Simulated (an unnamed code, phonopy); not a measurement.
Entries from a set of simulations; values are calculated unless marked as measured.

## How K (Im-3m) expands on warming

The structure is cubic, space group Im-3m (No. 229). The conventional cell has a = 5.348 Å, b = 5.348 Å, c = 5.348 Å, α = 90.00°, β = 90.00°, γ = 90.00°. Nearest to K lie 8 K at 4.63 Å.

```xyz
1
Lattice="-2.6738 2.6738 2.6738 2.6738 -2.6738 2.6738 2.6738 2.6738 -2.6738" Properties=species:S:1:pos:R:3 pbc="T T T"
K     0.0000    0.0000    0.0000
```

```yaml
method: DFT r2SCAN, scalar-relativistic, plane waves, PAW
program: the unnamed code and phonopy 4.10.0
settings_of_one_run: cutoff 580 eV, 12×12×12 k-mesh, Methfessel-Paxton occupations, smearing width 0.2 eV, search for lower states off, highest temperature 300 K, menu sort level, 4×4×4 q-mesh, PAW set soft 2
cost: 4 runs, 1.7 h in all on 4 threads of Arm Neoverse V2, shared host (the runs of this entry)
notes: The database entry behind the starting cell lists a temperature near 5 K. The program’s warnings: thermal expansion settings.
settings_of_these_figures: r2SCAN, 580 eV, k 12×12×12, q 4×4×4
volume_expansion_coefficient_at_298_k: 215.5 1e-6/K
c_p_at_298_k: 27.18 J/mol-atom/K
entropy_at_298_k: 63.94 J/mol-atom/K
isothermal_bulk_modulus_at_298_k: 2.719 GPa
grueneisen_parameter_at_298_k: 1.126
volume_at_298_k: 80.92 Å³/atom
principal_linear_expansion_coefficients_at_298_k: 71.82, 71.82, 71.82 1e-6/K
```

Near room temperature K expands by 215 × 10⁻⁶/K in volume by r2SCAN, with C_P = 27.2 J/(mol K) per mole of atoms and B_T = 2.72 GPa. C_P at room temperature is 109 % of the classical 3R an atom; C_V is 102 %, and the rest is expansion work. In this metal the study includes the electrons' free energy, which adds a term that grows with temperature, so the heat capacities need not level off at 3R.

[Logs are printed without paths, hosts, clocks, repeated set-up lines and the standing remarks that a program may print on its own settings, such as how far it seeks lower states.]

[Hosts, paths, dates, database ids (printed as entryN), source tags and the programs' standing remarks are cut or masked in the printed files.]

[A step with changed settings may run another functional than the one named; its input shows which.]
